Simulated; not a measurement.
# Charge state −1 of I_N in GaN (P6_3mc), part 2 of 2

Wanted: the geometry of I_N at charge −1 in GaN (P6_3mc), and the states that it brings. We take a cell of 72 host atoms with 1 N taken out and 1 I put in.

Plane-wave PAW DFT, r2SCAN; relaxation and single points of a defect supercell at fixed charge in a uniform background.

So far: Set-up; Relaxation, r2SCAN.

### Step 2. Relaxation, r2SCAN (continued)

Level of this step: plane-wave PAW DFT, r2SCAN; relaxation of all atoms of a defect supercell at fixed charge in a uniform background; PAW set soft_1.

Step by step:

```csv
step,energy less that of the first step (eV),largest force component (eV/Å)
1,0.0000,17.8467
2,-10.1103,8.3920
3,-15.2293,3.3397
4,-16.7242,1.9029
5,-17.5998,0.6393
6,-17.7450,0.9307
7,-17.9455,0.2869
8,-17.9652,0.1130
9,-17.9909,0.2642
10,-18.0320,0.2735
11,-17.8796,1.3212
12,-18.1176,0.5899
13,-18.2042,0.5340
14,-18.2339,0.2424
15,-17.7016,1.2592
16,-18.2411,0.1094
17,-18.2434,0.0381
18,-18.2435,0.0218
19,-18.2436,0.0050
```

Relaxation steps 11, 15 were tried and not accepted.

The atoms that moved most (Å, from the sites as typed, ahead of the random displacement, the mean shift of all atoms taken out):

```csv
atom,dx,dy,dz,length
Ga26,-0.026,-0.811,0.302,0.866
Ga58,0.578,0.378,0.247,0.733
Ga33,0.006,0.000,-0.511,0.511
Ga34,-0.339,0.213,0.150,0.427
N19,0.066,-0.103,-0.135,0.183
N32,-0.020,0.019,0.178,0.180
I35,0.111,-0.108,0.061,0.167
N27,0.108,-0.002,-0.120,0.162
```

The largest force component ends at 0.0050 eV/Å, within the tolerance of 0.02 eV/Å. The energy fell by 18.24 eV, counted from the randomly displaced start.

Neighbours of I35 at the end:

```csv
atom,distance (Å)
Ga34,2.497
Ga33,2.529
Ga58,2.625
Ga26,2.692
N27,3.095
N59,3.127
N3,3.190
N32,3.207
Ga37,3.209
N64,3.225
```

### Step 3. Single point

Defect states can disperse in a cell of this size, so the energy is taken again at a 2×2×2 shifted mesh, on the relaxed structure. This run also reports how far each state near the gap is spread, and the spin density at the nuclei.

The sampling is now a 2×2×2 shifted mesh.

File qm1_M1.point/input.yaml:

```yaml
crystal:
  checkpoint: "../qm1_M1.relax.run"
  host: checkpoint
total_charge: -1
basis:
  ecutwfc: 500
  xc_grid: 2
hamiltonian:
  xc: r2scan
  pseudopotentials: { kind: paw, paw: { folder: soft_1 } }
kpoints:
  mp_grid: { grid: [2, 2, 2], shift: [0.5, 0.5, 0.5] }
magnetization:
  spin_polarized: true
  initial_magnetization: 1
  spin_locking: { lock_magnetization: hard }
scf:
  occupations: { method: fermi_dirac, width: 0.01 }
  max_iter: 60
output:
  forces: true
  eigenvalues: true
  charged_corrections:
    epsilon: [5.83, 5.83, 6.02]
    static_epsilon: [10.1, 10.1, 11.19]
    defect_position: [0.555556, 0.444444, 0.437947]
  eigenstates: { localisation: true }
  populations: true
  efg: {}
checkpoint:
  read: "../qm1_M1.relax.run"
  write: "../qm1_M1.point.run"
  compress: false
  write_wavefunctions: false
  write_every: 100000
```

Started as:

```bash
dft run input.yaml --threads 4 --pin off --max-ram 15073MiB --backend cpu --events-out ev --progress --plain --runs-dir out
```

Numbers of over 12 decimals in the logs are rounded to 6 here.

The log of the run:

```text
[...]
crystal.checkpoint: the structure is that of <dir>, a `relax` run, at its step 19: its result, under r2scan at a charge of -1 e; 72 atoms read, 0 with a starting moment; crystal.structure_sha256 for this input is
I: output.efg is read without spin–orbit coupling, which moves field gradients at and beside such atoms by some per cent and up to a factor of two; PAW files take it under magnetization.noncollinear and magnetization.spin_orbit
[...]
Crystal: 72 atoms, lattice volume = 818.845 Å³
Basis set: ecut = 500 eV, 20899 PW (Γ), exchange–correlation on 144×144×160 points (8 copies of the dense FFT grid, shifted against one another)
Bands: 403, of which v1, the nominal top of the filled ones, is band 331 counted from 1 (330 counted from 0)
Symmetry: 1 space group operations
[...]
k-points: 4 of 8 (time reversal used)
[...]
Stability of the state it starts from, as read at its close in the collinear treatment: not read, because the mixer in use, unlike msr1, does not test its closes by its own steps (another_mixer); its run was given moments
Starting moments: Σ|m| = 1 μB on 72 of 72 sites; this step starts from the density that it was given
[...]
SCF iter  11: F=-157470.482799 eV  HF=-157470.482799 eV  |F-HF|=2.39e-9  |Δ(HF+E_count)|=   5.70e-9  Δρ=8.30e-7 (↑8.30e-7 ↓7.97e-7)  dr2=1.10e-8  dr2_τ=8.12e-11  dr2_m=4.35e-10  M=1.000 μB ∫|m|=1.165 μB  ethr=9.20e-12  ⟨swp⟩=3.0  Hψ=8236  notcnv=0
SCF 1 converged in 11 iterations: F = -157470.482799 eV  dr2 = 1.10e-8
[...]
this state was not tested for a lower state beside it, because the mixer in use, unlike msr1, does not test its closes by its own steps (another_mixer; see scf.mixing.algorithm and scf.lower_state_search)
SCF converged after 11 iterations
Magnetization: 1.0000 μB (331.0000 up, 330.0000 down)
Absolute magnetization: 1.1636 μB (∫|ρ↑−ρ↓|, with the PAW one-centre terms)
[...]
Per-site moments (μB) at R_I (Å): [(0.000108262, 0.779064), (0.000107429, 0.776435), (0.0093421, 0.776435), [... 69 left out ...]
Free energy (F): -157470.482799 eV
[...]
Internal energy: -157470.482799 eV  (E = F + TS)
E sigma→0 (E₀):  -157470.482799 eV
Fermi energy:    13.127123 (↑ 13.211150, ↓ 13.069885) eV
[...]
--- Forces (eV/Å), atoms counted from 1 ---
  atom   1  Ga    -0.01209335    -0.00911754    -0.03532976
  atom   2  Ga    -0.00227334     0.00017242     0.03006163
  atom   3  N      0.05753081    -0.09535495     0.06460012
  [... 7 atoms left out ...]
  atom  11  N      0.01434797     0.03077941     0.00531954
  [... 14 atoms left out ...]
  atom  26  Ga     0.03910253     0.19013312    -0.02704435
  atom  27  N     -0.14054977    -0.05379140     0.12433857
  [... 5 atoms left out ...]
  atom  33  Ga    -0.00544602     0.01605943    -0.02829227
  atom  34  Ga     0.00325198    -0.00148637     0.00769409
  atom  35  I      0.05125791     0.01975439     0.00820170
  atom  36  N     -0.01592675     0.00192044    -0.00446690
  [... 21 atoms left out ...]
  atom  58  Ga    -0.01393496    -0.04773275     0.02455410
  atom  59  N      0.01186971     0.06457239     0.01965710
  [... 13 atoms left out ...]
  max |Σ_I F_I| component: 2.78e-3 eV/Å
--- PAW observables at the nuclei: V_zz in 10²¹ V/m², potentials from the cell's mean, atoms counted from 1 ---
  [... 4 lines on atoms farther from the defect left out ...]
  atom   3  N  V_zz =    -2.440953   η = 0.3535   by run symmetry: allowed
            electrostatic potential = -519.315124 V   contact ρ = 1413.492859 e/Å³   contact ρ_s (e/Å³): all electrons +0.075156, valence +0.086283
  [... 14 lines on atoms farther from the defect left out ...]
  atom  11  N  V_zz =    +1.874707   η = 0.9977   by run symmetry: allowed
[...]
atom  26  Ga V_zz =    -5.002292   η = 0.4833   by run symmetry: allowed
[...]
atom  27  N  V_zz =    -2.315028   η = 0.4536   by run symmetry: allowed
[...]
atom  33  Ga V_zz =   +16.481173   η = 0.0491   by run symmetry: allowed
[...]
atom  34  Ga V_zz =   +15.409286   η = 0.1824   by run symmetry: allowed
[...]
atom  35  I  V_zz =   -15.020649   η = 0.6751   by run symmetry: allowed
[...]
atom  36  N  V_zz =    +1.421102   η = 0.5588   by run symmetry: allowed
[...]
atom  58  Ga V_zz =    +6.641673   η = 0.5770   by run symmetry: allowed
[...]
atom  59  N  V_zz =    -2.245342   η = 0.6415   by run symmetry: allowed
[...]
F Makov-Payne    = n/a  (the rows are of the electrons' constant alone; dft place-levels tells what screens the charge)
[...]
--- Band table (eV; the first three rows and the last of 8) ---
[...]
[... further k-points left out ...]
--- Löwdin populations: 72 sites ---
  site symbol       q [e]    m [muB]
     0     Ga     12.1648     0.0007
     1     Ga     12.1625     0.0007
     2      N      5.8492     0.0137
  [... 7 atoms left out ...]
    10      N      5.8284    -0.0012
  [... 14 atoms left out ...]
    25     Ga     12.6151     0.0288
    26      N      5.8530     0.0141
  [... 5 atoms left out ...]
    32     Ga     12.3022     0.0016
    33     Ga     12.3199     0.0009
    34      I     16.4549    -0.0023
    35      N      5.8318     0.0011
  [... 21 atoms left out ...]
    57     Ga     12.4725     0.2888
    58      N      5.8405     0.0889
  [... 13 atoms left out ...]
  spilling = 0.001896 (of n_electrons = 661.000000)
```

The job ended after 8.5 min (4 threads of Arm Neoverse V1, shared host; peak memory 8.2 GiB).

The column dr2 measures how far the density is from self-consistency, as an energy; F and HF (Harris–Foulkes) agree once it is small.

Under r2SCAN at a 2×2×2 shifted mesh the largest force component on this structure is 0.23 eV/Å, so it isn't at rest in these settings.

From eigenstates.tsv, first k-point; energies on the run's zero. The participation number counts the atoms that a state is spread over, of 72; bands count from 0.

```csv
spin,band,energy (eV),occupation,participation,largest share on,share
down,324,9.360,1.00,40.7,N27,0.06
down,325,9.398,1.00,41.5,I35,0.04
down,326,9.551,1.00,28.4,N3,0.09
down,327,9.614,1.00,34.6,N3,0.10
down,328,9.784,1.00,16.0,N27,0.18
down,329,12.775,1.00,11.2,Ga26,0.23
down,330,13.687,0.00,35.4,Ga58,0.11
down,331,14.332,0.00,38.8,Ga58,0.10
down,332,14.479,0.00,48.2,Ga34,0.07
down,333,14.592,0.00,57.5,I35,0.04
down,334,14.748,0.00,50.6,Ga34,0.05
up,325,9.376,1.00,41.6,I35,0.04
up,326,9.521,1.00,27.3,N3,0.10
up,327,9.594,1.00,36.9,N3,0.09
up,328,9.759,1.00,15.6,N27,0.19
up,329,12.644,1.00,13.2,Ga26,0.21
up,330,12.888,1.00,13.4,Ga58,0.21
up,331,14.076,0.00,64.3,Ga58,0.03
up,332,14.454,0.00,51.1,Ga34,0.07
up,333,14.557,0.00,58.6,I35,0.04
up,334,14.730,0.00,49.9,Ga34,0.05
up,335,14.837,0.00,57.7,N60,0.03
```

Under r2SCAN at the first k-point of a 2×2×2 shifted mesh, the highest filled state is spin up, spread over 13 of 72 atoms, and the lowest empty one, 0.80 eV above it, is spin down, spread over 35 of 72 atoms.

Valence electrons by atom (Löwdin), nearest atoms first, with the excess over far atoms of the same element, which can also hold differences between inequivalent host sites (the log counts sites from 0):

```csv
atom,distance from the centre (Å),electrons,excess
I35,0.17,16.455,-
Ga34,2.37,12.320,0.146
Ga33,2.46,12.302,0.129
Ga58,2.68,12.473,0.299
Ga26,2.81,12.615,0.442
N3,3.22,5.849,0.017
N11,3.23,5.828,-0.004
N59,3.24,5.840,0.008
```

The largest moments in the atoms' spheres: N59 0.07, N67 0.07, Ga58 0.06, N19 0.05, N64 0.05, N16 0.03 μB.

Isotropic hyperfine couplings from the contact spin densities (Fermi contact term with core polarisation, no dipolar part), the largest:

```csv
atom,isotope,distance from the centre (Å),contact spin density (e/Å³),A (MHz)
Ga58,69Ga,2.68,9.73,1551.9
Ga13,69Ga,4.57,0.890,141.9
Ga37,69Ga,3.27,0.832,132.6
Ga26,69Ga,2.81,0.772,123.1
Ga5,69Ga,4.59,0.695,110.9
Ga57,69Ga,3.76,0.628,100.1
Ga66,69Ga,3.75,0.555,88.5
Ga65,69Ga,3.75,0.545,86.8
N67,14N,3.29,1.30,62.0
N59,14N,3.24,1.12,53.8
```

From the caveats of place-levels on the r2SCAN run of this state at a 2×2×2 shifted mesh, each cut to its opening words:

- charge −1 (1 μB): it parts from the run at its places by a charge that spreads by about 1.7 Å along one vector (1.4 Å or more is wide), by its potential at epsilon [5.83, 5.83, [...]
- charge −1 (1 μB): a band-filling correction moves a carrier to the host's band edge, which changes its energy by -0.892 eV
- charge −1 (1 μB): its alignment with the host at atomic sites is doubtful: the mean over the far sites moves by +0.1016 eV from their farther parts to their nearer, more than [...]
- charge −1 (1 μB): flagged: stability check not made

### Step 4. Summary of results

```json
{
 "charge": "−1",
 "total moment": "1.00 μB, locked in the input",
 "energy gained in the first finished relaxation of this state as set up": "18.24 eV, from the randomly displaced start",
 "largest displacement from the ideal sites": "0.87 Å",
 "neighbours of I35": "Ga 2.50, Ga 2.53, Ga 2.63, Ga 2.69, N 3.10, N 3.13 Å",
 "move of I35 off its site": "0.17 Å",
 "highest filled state at the first k-point": "spin up, spread over 13 of 72 atoms",
 "lowest empty state at the first k-point": "0.80 eV above it, spin down, spread over 35 of 72 atoms"
}
```

At charge −1 the cell relaxes by 18.24 eV from its start (a figure that depends in part on that start) in its first finished relaxation; after the last one (r2SCAN) atoms stand up to 0.87 Å from the ideal sites; at the first k-point the highest filled state is spread over 13 of 72 atoms and the lowest empty one lies 0.80 eV above it. place-levels (r2SCAN) holds charge −1 at 1 μB, and puts (0/−1) at 2.87 eV (with band filling) (no change of the lowest state) above the valence top, with a gap of 2.35 eV. The energy fell by 18.244 eV from the randomly displaced start; against the sites as typed, Ga26 ends farthest off, by 0.87 Å, once the mean shift is taken out. Against a neutral run at the same places, place-levels reads the difference in charge as wide (1.72 Å where it is widest against the cell, wide from 1.43 Å); the carrier so read can be that of either run. Under r2SCAN at a 2×2×2 shifted mesh, the place-levels run that reads this state adds a band-filling term of -0.89 eV, which it does where it finds carriers beyond a band edge of the host. Under r2SCAN the spin or a carrier reads as spread out; as far as it is, those hyperfine couplings shrink as the cell grows and aren't those of a centre alone. Keep in mind: r2SCAN makes the gap too small and tends to spread out bound carriers; spin–orbit coupling, which can matter with heavy atoms, is left out; force components of up to 0.23 eV/Å remain in a run at the final settings.

[Logs are printed without paths, hosts, clocks, repeated set-up lines and the standing remarks that a program may print on its own settings, such as how far it seeks lower states.]

[Hosts, paths, dates, database ids (printed as entryN), source tags and the programs' standing remarks are cut or masked in the printed files.]

[A defect's name tells the site on which it was built; relaxed atoms can leave that site.]

[For some hosts the program warned that the k-mesh of the response run may be too coarse for force constants and the static dielectric constant; such warnings are not shown here.]
